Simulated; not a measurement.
Computed results, one entry a study. Some values are withheld and marked by numbers in brackets.

```xyz
24
Lattice="9.709 -2.621 0.000 9.709 2.621 0.000 0.000 0.000 5.235" Properties=species:S:1:pos:R:3 pbc="T T T" subject="Ca3Mn2O7: which magnetic order is lowest" method="PBEsol with U = 4 eV on Mn d; plane-wave spin-polarised DFT, collinear, default PAW files, self-consistent single point (and 2 further levels or steps)" program="unnamed code" settings_of_one_run="cutoff 420 eV, 6×6×6 k-mesh, Fermi-Dirac occupations, smearing width 0.1 eV, start orbitals atoms, PAW set soft 2" cost="7 runs, 87 s in all on 1 × NVIDIA GB200 with 32 threads of Arm Neoverse V2, shared host (the runs of this entry)" notes="In doubt: couplings from runs with rigid moments are approximate, which bears on exchange couplings and what follows from them; warnings of the run leave room for a lower electronic state (in some of the runs), so energies may not be the lowest and differences between runs may mislead. Functional: PBEsol with U = 4 eV on Mn d. The cell is a database entry; whether it is the phase that this substance takes at low temperature was not checked, so the results belong to this structure alone" lowest_state_found="antiferromagnetic (initial antiferro +−+−)" largest_site_moment_in_that_state="[1]" net_moment_a_cell_in_that_state="0 μB" next_state="antiferromagnetic, 2.82 meV a magnetic atom higher"
Ca    9.709   -1.308    0.902
Ca    9.709    1.308    3.520
Ca   13.329   -1.333    1.096
Ca    6.089   -1.333    1.096
Ca    6.089    1.333    3.713
Ca   13.329    1.333    3.713
Mn   11.615   -1.307    3.647
Mn    7.803   -1.307    3.647
Mn    7.803    1.307    1.030
Mn   11.615    1.307    1.030
O     9.709   -1.081    3.648
O     9.709    1.081    1.031
O     1.733   -0.200    4.735
O    17.685   -0.200    4.735
O    17.685    0.200    2.118
O     1.733    0.200    2.118
O    11.756   -0.184    5.119
O     7.661   -0.184    5.119
O     7.661    0.184    2.502
O    11.756    0.184    2.502
O    13.511   -1.480    3.611
O     5.906   -1.480    3.611
O     5.906    1.480    0.994
O    13.511    1.480    0.994
```

```xyz
24
Lattice="7.844 0.000 0.000 0.000 7.844 0.000 0.000 0.000 5.027" Properties=species:S:1:pos:R:3 pbc="T T T" subject="Ca2CoSi2O7: parallel and opposed starts" method="PBEsol with U = 3.5 eV on Co d; plane-wave spin-polarised DFT, collinear, default PAW files, self-consistent single point (and 2 further levels or steps)" program="unnamed code" settings_of_one_run="cutoff 420 eV, 4×4×6 k-mesh, Fermi-Dirac occupations, smearing width 0.02 eV, start orbitals atoms, PAW set soft 2" cost="4 runs, 23 s in all on 1 × NVIDIA GB200 with 32 threads of Arm Neoverse V2, shared host (the runs of this entry)" notes="In doubt: couplings from runs with rigid moments are approximate, which bears on exchange couplings and what follows from them; warnings of the run leave room for a lower electronic state (in some of the runs), so energies may not be the lowest and differences between runs may mislead. Functional: PBEsol with U = 3.5 eV on Co d. The cell is a database entry; whether it is the phase that this substance takes at low temperature was not checked, so the results belong to this structure alone." lowest_state_found="antiferromagnetic (initial antiferro +−)" largest_site_moment_in_that_state="[2]" net_moment_a_cell_in_that_state="0 μB" next_state="ferromagnetic, 4.93 meV a magnetic atom higher"
Ca    2.596    1.326    2.543
Ca    1.326    5.248    2.483
Ca    5.248    6.519    2.543
Ca    6.519    2.596    2.483
Co    0.000    0.000    0.000
Co    3.922    3.922    0.000
Si    1.091    2.831    4.716
Si    2.831    6.753    0.310
Si    6.753    5.013    4.716
Si    5.013    1.091    0.310
O     0.000    3.922    4.137
O     3.922    0.000    0.890
O     1.097    2.825    1.284
O     2.825    6.747    3.743
O     6.747    5.020    1.284
O     5.020    1.097    3.743
O     0.624    1.487    3.953
O     1.487    7.221    1.074
O     7.221    6.357    3.953
O     6.357    0.624    1.074
O     4.546    2.435    1.074
O     5.409    4.546    3.953
O     3.299    5.409    1.074
O     2.435    3.299    3.953
```

```xyz
28
Lattice="5.836 0.000 0.000 0.000 11.059 0.000 0.000 0.000 5.114" Properties=species:S:1:pos:R:3 pbc="T T T" subject="CaCr2O4: which magnetic order is lowest" method="PBEsol with U = 3.5 eV on Cr d; plane-wave spin-polarised DFT, collinear, default PAW files, self-consistent single point (and 2 further levels or steps)" program="unnamed code" settings_of_one_run="cutoff 420 eV, 4×2×6 k-mesh, Fermi-Dirac occupations, smearing width 0.02 eV, start orbitals atoms, PAW set soft 2" cost="9 runs, 53 s in all on 1 × NVIDIA GB200 with 32 threads of Arm Neoverse V2, shared host (the runs of this entry)" notes="In doubt: couplings from runs with rigid moments are approximate, which bears on exchange couplings and what follows from them; warnings of the run leave room for a lower electronic state (in some of the runs), so energies may not be the lowest and differences between runs may mislead. The program’s warnings: symmetry narrowed by occupation matrices. Functional: PBEsol with U = 3.5 eV on Cr d. The cell is a database entry; whether it is the phase that this substance takes at low temperature was not checked, so the results belong to this structure alone." lowest_state_found="antiferromagnetic (initial antiferro +−+−−−++)" largest_site_moment_in_that_state="2.41 μB" net_moment_a_cell_in_that_state="0 μB" next_state="antiferromagnetic, 0.234 meV a magnetic atom higher"
Ca    2.918    0.000    4.357
Ca    0.000    5.529    0.757
Ca    2.918    5.529    2.737
Ca    0.000    0.000    2.377
Cr    0.000    2.851    2.587
Cr    0.000    8.208    2.587
Cr    2.918    8.381    2.527
Cr    2.918    2.678    2.527
Cr    1.459    2.765    0.000
Cr    4.377    8.294    0.000
Cr    1.459    8.294    0.000
Cr    4.377    2.765    0.000
O     0.000    3.804    4.286
O     0.000    7.255    4.286
O     2.918    9.334    0.828
O     2.918    1.725    0.828
O     0.000    1.758    0.915
O     0.000    9.301    0.915
O     2.918    7.288    4.199
O     2.918    3.771    4.199
O     1.441    1.681    3.426
O     4.395    9.378    3.426
O     1.477    7.210    1.688
O     4.359    3.849    1.688
O     1.477    3.849    1.688
O     4.359    7.210    1.688
O     1.441    9.378    3.426
O     4.395    1.681    3.426
```

```xyz
28
Lattice="9.811 0.000 0.000 0.000 5.708 0.000 0.000 0.000 4.542" Properties=species:S:1:pos:R:3 pbc="T T T" subject="Collinear magnetic orders of BeCr2O4" method="PBEsol with U = 3.5 eV on Cr d; plane-wave spin-polarised DFT, collinear, default PAW files, self-consistent single point (and 2 further levels or steps)" program="unnamed code" settings_of_one_run="cutoff 420 eV, 4×4×6 k-mesh, Fermi-Dirac occupations, smearing width 0.02 eV, start orbitals atoms, PAW set soft 2" cost="6 runs, 56 s in all on 1 × NVIDIA GB200 with 32 threads of Arm Neoverse V2, shared host (the runs of this entry)" notes="In doubt: couplings from runs with rigid moments are approximate, which bears on exchange couplings and what follows from them. The run is spin-polarised, with a total moment of 24.00 μB a cell. Functional: PBEsol with U = 3.5 eV on Cr d. The cell is a computed entry of a database, at its computed volume; whether it is the phase that this substance takes at low temperature was not checked, so the results belong to this structure alone. A coupling run on the lowest state with moments reads a negative rotation (-78 meV a cell at q = (-0.50, 0.00, -0.50) of its cell, a point of a coarse mesh), so another order, collinear or not, may lie lower; for orders in the ranking the self-consistent energies outweigh this reading." lowest_state_found="ferromagnetic (initial ferro ++++++++)" largest_site_moment_in_that_state="2.50 μB" net_moment_a_cell_in_that_state="24 μB" next_state="antiferromagnetic, 11.7 meV a magnetic atom higher"
Be    0.912    1.427    1.956
Be    5.818    1.427    0.315
Be    8.899    4.281    2.586
Be    3.993    4.281    4.227
Cr    2.646    1.427    4.530
Cr    7.552    1.427    2.283
Cr    7.165    4.281    0.012
Cr    2.259    4.281    2.259
Cr    0.000    0.000    0.000
Cr    4.906    2.854    2.271
Cr    0.000    2.854    0.000
Cr    4.906    0.000    2.271
O     0.906    1.427    3.531
O     5.811    1.427    3.282
O     8.906    4.281    1.011
O     4.000    4.281    1.260
O     4.313    1.427    1.043
O     9.219    1.427    1.228
O     5.498    4.281    3.499
O     0.592    4.281    3.314
O     1.603    2.722    1.182
O     6.509    0.132    1.089
O     8.208    5.577    3.360
O     3.303    2.986    3.454
O     8.208    2.986    3.360
O     3.303    5.577    3.454
O     1.603    0.132    1.182
O     6.509    2.722    1.089
```

Fill in the bracketed values.

[1] largest site moment in that state (Ca3Mn2O7): 2.55 μB. Of the runs that finished, the antiferromagnetic state from the start «antiferro +−+−» lies lowest, with moments up to 2.55 μB, 2.8 meV a magnetic atom below the next, another antiferromagnetic state.
[2] largest site moment in that state (Ca2CoSi2O7): 2.43 μB. Of the runs that finished, the antiferromagnetic state from the start «antiferro +−» lies lowest, with moments up to 2.43 μB, 4.9 meV a magnetic atom below the next, a ferromagnetic state.

[Logs and program files are shortened in this print: banners, set-up blocks, solver, clock and traceback lines can be left out without a mark of their own.]

[Logs are printed without paths, hosts, clocks, repeated set-up lines and the standing remarks that a program may print on its own settings, such as how far it seeks lower states.]

[Hosts, paths, dates, database ids (printed as entryN), source tags and the programs' standing remarks are cut or masked in the printed files.]

[Where a cell is said to come from a database of computed structures, the database is the Materials Project.]
